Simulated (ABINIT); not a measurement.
**MgF2 (Sellaite): a self-consistent loop beyond G0W0, cycle by cycle**

Wanted: G0W0 and self-consistent gaps of MgF2 (Sellaite), with the cost of the cycles.

Method: PBEsol and many-body steps on it, plane waves, in ABINIT 10.8.3.

Most raw output is cut from this account.

### Step 1. The starting structure

Symmetry: P4_2/mnm, No. 136, tetragonal system. The conventional cell has a = 4.625 Å, b = 4.625 Å, c = 3.052 Å, α = 90.00°, β = 90.00°, γ = 90.00°. Nearest to Mg lie 6 F at 1.98 to 2.00 Å. Nearest to F lie 3 Mg at 1.98 to 2.00 Å. Farther neighbours and most contacts between anions are not listed.

The cell and positions come from the Crystallography Open Database and are kept as given unless a step says otherwise.

### Step 2. Empty states on the mesh, 2×2×4 mesh, 73 bands

This step: ABINIT 10.8.3; DFT, PBEsol, plane waves, norm-conserving pseudopotentials.

The sums over transitions need many empty states on a uniform mesh; this step solves for them.

run.abi reads:

```
acell 3*1.0 Angstrom
rprim 
  4.625000000000 0.000000000000 0.000000000000
  0.000000000000 4.625000000000 0.000000000000
  0.000000000000 0.000000000000 3.052000000000
ntypat 2
znucl 12 9
natom 6
typat 1 1 2 2 2 2
xred 
  0.000000000000 0.000000000000 0.000000000000
  0.500000000000 0.500000000000 0.500000000000
  0.303000000000 0.303000000000 0.000000000000
  0.197000000000 0.803000000000 0.500000000000
  0.697000000000 0.697000000000 0.000000000000
  0.803000000000 0.197000000000 0.500000000000
pp_dirpath "pseudos"
pseudos "Mg.upf, F.upf"
ecut 38
ngkpt 2 2 4
nshiftk 1
shiftk 0 0 0
kptopt 1
chksymbreak 0
iscf -2
irdden 1
istwfk *1
nband 73
nbdbuf 6
tolwfr 1e-09
nstep 60
prtvol 0
indata_prefix "in"
outdata_prefix "out"
tmpdata_prefix "tmp"
```

The run is started by

```sh
$ OMP_NUM_THREADS=1 mpirun -n 8 abinit run.abi > log
```

Elapsed: 15 s, on 8 MPI ranks of Arm Neoverse V1, shared host; peak memory 0.55 GiB.

Numbers from this step:

```
gap                                                           : 6.970 eV
k of the valence top                                          : 0, 0, 0
k of the conduction bottom                                    : 0, 0, 0
least direct gap                                              : 6.970 eV
k points computed                                             : 9
lowest point of the top converged band, above the valence top : 41.62 eV
```

On this mesh the gap is 6.970 eV.

The density comes from a self-consistent run that is not shown.

### Step 3. Screening, 2×2×4 mesh, 67 bands, screening to 106.1 eV

The RPA dielectric matrix is built and inverted for each q.

This step: RPA screening on PBEsol, plane waves, norm-conserving pseudopotentials.

run.abi: that of step 2 with these lines changed.

```diff
@@ -24,10 +24,11 @@
 chksymbreak 0
-iscf -2
-irdden 1
 istwfk *1
-nband 73
-nbdbuf 6
-tolwfr 1e-09
-nstep 60
-prtvol 0
+occopt 1
+irdwfk 1
+optdriver 3
+nband 67
+ecuteps 3.9
+inclvkb 2
+awtr 1
+symchi 1
 indata_prefix "in"
```

It took 13 s on 8 MPI ranks; peak memory 1.7 GiB; 1.7 min of CPU time.

This step gave:

```yaml
eps_infinity_with_local_fields_on_this_mesh_along_the_program_s_q_direction: 1.951
the_same_without_local_fields: 2.027
plasma_frequency: 31.84 eV
plane_waves_in_the_screening_matrix: 161
```

Local fields lower ε∞ by 4 %. On a Γ-centred mesh this coarse the value itself is usually too large, while a short band sum pulls it down.

### Step 4. G0W0

The self-energy is evaluated for the states that the input lists, and the levels follow from it, in one-shot runs by the linearised quasiparticle equation.

This step: G0W0 on PBEsol, plane waves, norm-conserving pseudopotentials.

run.abi: that of step 3 with these lines changed.

```diff
@@ -27,8 +27,15 @@
 irdwfk 1
-optdriver 3
+optdriver 4
 nband 67
+gwcalctyp 0
+ecutsigx 38
+symsigma 1
+nkptgw 1
+kptgw 
+  0.0000000000 0.0000000000 0.0000000000
+bdgw 
+  22 27
 ecuteps 3.9
-inclvkb 2
-awtr 1
-symchi 1
+irdscr 1
+ppmodel 1
 indata_prefix "in"
```

Elapsed: 3.1 s, on 8 MPI ranks; peak memory 0.65 GiB.

Numbers from this step:

```
G0W0 gap on the points computed              : 11.37 eV
starting gap on the mesh                     : 6.970 eV
k of the valence top                         : 0, 0, 0
k of the conduction bottom                   : 0, 0, 0
Z at the valence top                         : 0.833
Z at the conduction bottom                   : 0.901
least direct G0W0 gap on the computed points : 11.37 eV
```

The gap on the mesh goes from 6.97 eV to 11.37 eV, a correction of +4.40 eV.

### Step 5. evGW0, cycle 1

This step: evGW0 on PBEsol, plane waves, norm-conserving pseudopotentials.

run.abi: that of step 4 with these lines changed.

```diff
@@ -29,10 +29,26 @@
 nband 67
-gwcalctyp 0
+gwcalctyp 10
 ecutsigx 38
 symsigma 1
-nkptgw 1
+nkptgw 9
 kptgw 
   0.0000000000 0.0000000000 0.0000000000
+  0.5000000000 0.0000000000 0.0000000000
+  0.5000000000 0.5000000000 0.0000000000
+  0.0000000000 0.0000000000 0.2500000000
+  0.5000000000 0.0000000000 0.2500000000
+  0.5000000000 0.5000000000 0.2500000000
+  0.0000000000 0.0000000000 0.5000000000
+  0.5000000000 0.0000000000 0.5000000000
+  0.5000000000 0.5000000000 0.5000000000
 bdgw 
-  22 27
+  13 30
+  13 30
+  13 30
+  13 30
+  13 30
+  13 30
+  13 30
+  13 30
+  13 30
 ecuteps 3.9
```

Wall time 36 s (8 MPI ranks); peak memory 3 GiB.

Numbers from this step:

```yaml
quasiparticle_gap_on_the_mesh: 12.07 eV
gap_of_the_density_functional_on_the_mesh: 6.970 eV
k_of_the_valence_top: 0, 0, 0
k_of_the_conduction_bottom: 0, 0, 0
z_at_the_valence_top: 0.833
z_at_the_conduction_bottom: 0.901
least_direct_quasiparticle_gap_on_the_computed_points: 12.07 eV
```

Against G0W0 in ABINIT (2×2×4 mesh, 67 bands, screening to 106.1 eV, Godby-Needs plasmon pole), the gap moves by +0.702 eV. This first cycle still uses the starting levels; it takes the full correction, at all points of the mesh, and its linearised value is 11.367 eV.

### Step 6. evGW0, cycle 2

The corrected levels of the last cycle go back in.

run.abi: that of step 5 with these lines changed.

```diff
@@ -56,2 +56,3 @@
 ppmodel 1
+irdqps 1
 indata_prefix "in"
```

Wall time 37 s (8 MPI ranks); peak memory 3 GiB.

Numbers from this step:

```
quasiparticle gap on the mesh                         : 11.98 eV
gap of the density functional on the mesh             : 6.970 eV
k of the valence top                                  : 0, 0, 0
k of the conduction bottom                            : 0, 0, 0
least direct quasiparticle gap on the computed points : 11.98 eV
```

Against the cycle before, the gap moves by −0.084 eV.

### Step 7. evGW0, cycle 3

run.abi is that of step 6.

The job ended after 36 s (8 MPI ranks; peak memory 3 GiB).

This step gave:

```
quasiparticle gap on the mesh                         : 11.98 eV
gap of the density functional on the mesh             : 6.970 eV
k of the valence top                                  : 0, 0, 0
k of the conduction bottom                            : 0, 0, 0
least direct quasiparticle gap on the computed points : 11.98 eV
```

Against the cycle before, the gap moves by −0.005 eV.

### Step 8. Screening, 2×2×4 mesh, 67 bands, screening to 106.1 eV

This step: RPA screening on PBEsol, plane waves, norm-conserving pseudopotentials.

run.abi reads:

```
acell 3*1.0 Angstrom
rprim 
  4.625000000000 0.000000000000 0.000000000000
  0.000000000000 4.625000000000 0.000000000000
  0.000000000000 0.000000000000 3.052000000000
ntypat 2
znucl 12 9
natom 6
typat 1 1 2 2 2 2
xred 
  0.000000000000 0.000000000000 0.000000000000
  0.500000000000 0.500000000000 0.500000000000
  0.303000000000 0.303000000000 0.000000000000
  0.197000000000 0.803000000000 0.500000000000
  0.697000000000 0.697000000000 0.000000000000
  0.803000000000 0.197000000000 0.500000000000
pp_dirpath "pseudos"
pseudos "Mg.upf, F.upf"
ecut 38
ngkpt 2 2 4
nshiftk 1
shiftk 0 0 0
kptopt 1
chksymbreak 0
istwfk *1
occopt 1
irdwfk 1
optdriver 3
nband 67
ecuteps 3.9
inclvkb 2
awtr 1
symchi 1
gwcalctyp 10
mbpt_sciss 5.487 eV
nqptdm 1
qptdm 
  0 0 0
indata_prefix "in"
outdata_prefix "out"
tmpdata_prefix "tmp"
```

Run time: 6.5 s. Hardware: 8 MPI ranks; peak memory 1.7 GiB.

This step gave:

```
ε∞ with local fields, on this mesh, along the program's q direction : 1.718
the same without local fields                                       : 1.767
plasma frequency                                                    : 31.84 eV
plane waves in the screening matrix                                 : 161
```

This screening uses the functional's bands under a rigid shift, the mean opening of the cycle before.

### Step 9. Screening, 2×2×4 mesh, 67 bands, screening to 106.1 eV

This step: RPA screening on PBEsol from quasiparticle energies, plane waves, norm-conserving pseudopotentials.

run.abi: that of step 8 with these lines changed.

```diff
@@ -33,7 +33,14 @@
 symchi 1
+irdqps 1
 gwcalctyp 10
-mbpt_sciss 5.487 eV
-nqptdm 1
+nqptdm 8
 qptdm 
-  0 0 0
+  0.5000000000 0.0000000000 0.0000000000
+  0.5000000000 0.5000000000 0.0000000000
+  0.0000000000 0.0000000000 0.2500000000
+  0.5000000000 0.0000000000 0.2500000000
+  0.5000000000 0.5000000000 0.2500000000
+  0.0000000000 0.0000000000 0.5000000000
+  0.5000000000 0.0000000000 0.5000000000
+  0.5000000000 0.5000000000 0.5000000000
 indata_prefix "in"
```

mrgscr.stdin reads:

```
2
merged
q0_SCR
out_SCR
1
```

The run is started by

```sh
$ OMP_NUM_THREADS=1 mpirun -n 8 abinit run.abi > log; mrgscr < mrgscr.stdin
```

It took 8.6 s on 8 MPI ranks; peak memory 1.4 GiB.

Numbers from this step:

```
plasma frequency                    : 31.84 eV
plane waves in the screening matrix : 161
```

This screening reads the quasiparticle levels of the cycle before.

### Step 10. evGW, cycle 1

This step: evGW on PBEsol, plane waves, norm-conserving pseudopotentials.

run.abi: that of step 9 with these lines changed.

```diff
@@ -27,12 +27,10 @@
 irdwfk 1
-optdriver 3
+optdriver 4
 nband 67
-ecuteps 3.9
-inclvkb 2
-awtr 1
-symchi 1
-irdqps 1
 gwcalctyp 10
-nqptdm 8
-qptdm 
+ecutsigx 38
+symsigma 1
+nkptgw 9
+kptgw 
+  0.0000000000 0.0000000000 0.0000000000
   0.5000000000 0.0000000000 0.0000000000
@@ -45,2 +43,16 @@
   0.5000000000 0.5000000000 0.5000000000
+bdgw 
+  13 30
+  13 30
+  13 30
+  13 30
+  13 30
+  13 30
+  13 30
+  13 30
+  13 30
+ecuteps 3.9
+irdscr 1
+ppmodel 1
+irdqps 1
 indata_prefix "in"
```

The run is started by

```sh
$ OMP_NUM_THREADS=1 mpirun -n 8 abinit run.abi > log
```

Wall time 36 s (8 MPI ranks); peak memory 3 GiB; 4.8 min of CPU time.

This step gave:

- quasiparticle gap on the mesh: 12.84 eV
- gap of the density functional on the mesh: 6.970 eV
- k of the valence top: 0, 0, 0
- k of the conduction bottom: 0, 0, 0
- least direct quasiparticle gap on the computed points: 12.84 eV

Against G0W0 in ABINIT (2×2×4 mesh, 67 bands, screening to 106.1 eV, Godby-Needs plasmon pole), the gap moves by +1.474 eV.

### Step 11. Screening, 2×2×4 mesh, 67 bands, screening to 106.1 eV

This step: RPA screening on PBEsol, plane waves, norm-conserving pseudopotentials.

run.abi reads:

```
acell 3*1.0 Angstrom
rprim 
  4.625000000000 0.000000000000 0.000000000000
  0.000000000000 4.625000000000 0.000000000000
  0.000000000000 0.000000000000 3.052000000000
ntypat 2
znucl 12 9
natom 6
typat 1 1 2 2 2 2
xred 
  0.000000000000 0.000000000000 0.000000000000
  0.500000000000 0.500000000000 0.500000000000
  0.303000000000 0.303000000000 0.000000000000
  0.197000000000 0.803000000000 0.500000000000
  0.697000000000 0.697000000000 0.000000000000
  0.803000000000 0.197000000000 0.500000000000
pp_dirpath "pseudos"
pseudos "Mg.upf, F.upf"
ecut 38
ngkpt 2 2 4
nshiftk 1
shiftk 0 0 0
kptopt 1
chksymbreak 0
istwfk *1
occopt 1
irdwfk 1
optdriver 3
nband 67
ecuteps 3.9
inclvkb 2
awtr 1
symchi 1
gwcalctyp 10
mbpt_sciss 6.387 eV
nqptdm 1
qptdm 
  0 0 0
indata_prefix "in"
outdata_prefix "out"
tmpdata_prefix "tmp"
```

Elapsed: 6.5 s, on 8 MPI ranks; peak memory 1.7 GiB; 51 s of CPU time.

Numbers from this step:

```yaml
eps_infinity_with_local_fields_on_this_mesh_along_the_program_s_q_direction: 1.692
the_same_without_local_fields: 1.737
plasma_frequency: 31.84 eV
plane_waves_in_the_screening_matrix: 161
```

This screening uses the functional's bands under a rigid shift, the mean opening of the cycle before.

### Step 12. Screening, 2×2×4 mesh, 67 bands, screening to 106.1 eV

This step: RPA screening on PBEsol from quasiparticle energies, plane waves, norm-conserving pseudopotentials.

run.abi: that of step 11 with these lines changed.

```diff
@@ -33,7 +33,14 @@
 symchi 1
+irdqps 1
 gwcalctyp 10
-mbpt_sciss 6.387 eV
-nqptdm 1
+nqptdm 8
 qptdm 
-  0 0 0
+  0.5000000000 0.0000000000 0.0000000000
+  0.5000000000 0.5000000000 0.0000000000
+  0.0000000000 0.0000000000 0.2500000000
+  0.5000000000 0.0000000000 0.2500000000
+  0.5000000000 0.5000000000 0.2500000000
+  0.0000000000 0.0000000000 0.5000000000
+  0.5000000000 0.0000000000 0.5000000000
+  0.5000000000 0.5000000000 0.5000000000
 indata_prefix "in"
```

mrgscr.stdin is that of step 9.

The run is started by

```sh
$ OMP_NUM_THREADS=1 mpirun -n 8 abinit run.abi > log; mrgscr < mrgscr.stdin
```

Wall time 8.6 s (8 MPI ranks); peak memory 1.4 GiB; 68 s of CPU time.

This step gave:

```
plasma frequency                    : 31.84 eV
plane waves in the screening matrix : 161
```

This screening reads the quasiparticle levels of the cycle before.

### Step 13. evGW, cycle 2

This step: evGW on PBEsol, plane waves, norm-conserving pseudopotentials.

run.abi: that of step 12 with these lines changed.

```diff
@@ -27,12 +27,10 @@
 irdwfk 1
-optdriver 3
+optdriver 4
 nband 67
-ecuteps 3.9
-inclvkb 2
-awtr 1
-symchi 1
-irdqps 1
 gwcalctyp 10
-nqptdm 8
-qptdm 
+ecutsigx 38
+symsigma 1
+nkptgw 9
+kptgw 
+  0.0000000000 0.0000000000 0.0000000000
   0.5000000000 0.0000000000 0.0000000000
@@ -45,2 +43,16 @@
   0.5000000000 0.5000000000 0.5000000000
+bdgw 
+  13 30
+  13 30
+  13 30
+  13 30
+  13 30
+  13 30
+  13 30
+  13 30
+  13 30
+ecuteps 3.9
+irdscr 1
+ppmodel 1
+irdqps 1
 indata_prefix "in"
```

The run is started by

```sh
$ OMP_NUM_THREADS=1 mpirun -n 8 abinit run.abi > log
```

Wall time 36 s (8 MPI ranks); peak memory 3 GiB.

This step gave:

- quasiparticle gap on the mesh: 12.94 eV
- gap of the density functional on the mesh: 6.970 eV
- k of the valence top: 0, 0, 0
- k of the conduction bottom: 0, 0, 0
- least direct quasiparticle gap on the computed points: 12.94 eV

Against the cycle before, the gap moves by +0.101 eV.

### Step 14. Screening, 2×2×4 mesh, 67 bands, screening to 106.1 eV

This step: RPA screening on PBEsol, plane waves, norm-conserving pseudopotentials.

run.abi reads:

```
acell 3*1.0 Angstrom
rprim 
  4.625000000000 0.000000000000 0.000000000000
  0.000000000000 4.625000000000 0.000000000000
  0.000000000000 0.000000000000 3.052000000000
ntypat 2
znucl 12 9
natom 6
typat 1 1 2 2 2 2
xred 
  0.000000000000 0.000000000000 0.000000000000
  0.500000000000 0.500000000000 0.500000000000
  0.303000000000 0.303000000000 0.000000000000
  0.197000000000 0.803000000000 0.500000000000
  0.697000000000 0.697000000000 0.000000000000
  0.803000000000 0.197000000000 0.500000000000
pp_dirpath "pseudos"
pseudos "Mg.upf, F.upf"
ecut 38
ngkpt 2 2 4
nshiftk 1
shiftk 0 0 0
kptopt 1
chksymbreak 0
istwfk *1
occopt 1
irdwfk 1
optdriver 3
nband 67
ecuteps 3.9
inclvkb 2
awtr 1
symchi 1
gwcalctyp 10
mbpt_sciss 6.485 eV
nqptdm 1
qptdm 
  0 0 0
indata_prefix "in"
outdata_prefix "out"
tmpdata_prefix "tmp"
```

Run time: 6.5 s. Hardware: 8 MPI ranks; peak memory 1.7 GiB.

Numbers from this step:

```yaml
eps_infinity_with_local_fields_on_this_mesh_along_the_program_s_q_direction: 1.689
the_same_without_local_fields: 1.734
plasma_frequency: 31.84 eV
plane_waves_in_the_screening_matrix: 161
```

This screening uses the functional's bands under a rigid shift, the mean opening of the cycle before.

### Step 15. Screening, 2×2×4 mesh, 67 bands, screening to 106.1 eV

This step: RPA screening on PBEsol from quasiparticle energies, plane waves, norm-conserving pseudopotentials.

run.abi: that of step 14 with these lines changed.

```diff
@@ -33,7 +33,14 @@
 symchi 1
+irdqps 1
 gwcalctyp 10
-mbpt_sciss 6.485 eV
-nqptdm 1
+nqptdm 8
 qptdm 
-  0 0 0
+  0.5000000000 0.0000000000 0.0000000000
+  0.5000000000 0.5000000000 0.0000000000
+  0.0000000000 0.0000000000 0.2500000000
+  0.5000000000 0.0000000000 0.2500000000
+  0.5000000000 0.5000000000 0.2500000000
+  0.0000000000 0.0000000000 0.5000000000
+  0.5000000000 0.0000000000 0.5000000000
+  0.5000000000 0.5000000000 0.5000000000
 indata_prefix "in"
```

mrgscr.stdin is that of step 12.

The run is started by

```sh
$ OMP_NUM_THREADS=1 mpirun -n 8 abinit run.abi > log; mrgscr < mrgscr.stdin
```

The job ended after 8.6 s (8 MPI ranks; peak memory 1.4 GiB; 68 s of CPU time).

This step gave:

* plasma frequency: 31.84 eV
* plane waves in the screening matrix: 161

This screening reads the quasiparticle levels of the cycle before.

(Continued in part 2 of 2.)

[Paths, hosts, dates, memory and timing lines, banners, echoed tables and standing remarks are left out of the program output.]

[Logs are printed without paths, hosts, clocks, repeated set-up lines and the standing remarks that a program may print on its own settings, such as how far it seeks lower states.]

[Runs of the session that timed out or met a known fault of the program may be left out.]

[Hosts, paths, dates, database ids (printed as entryN), source tags and the programs' standing remarks are cut or masked in the printed files.]

[G0W0 gaps are taken among the corrected bands and points alone; a level outside them can change the order at an edge.]

[Where the unnamed code stands beside ABINIT at settings called matched, ABINIT's density can come from a denser mesh and the files from another edition; pairs whose starting gaps differed by over 0.03 eV were left out, so agreement reads better than it is.]
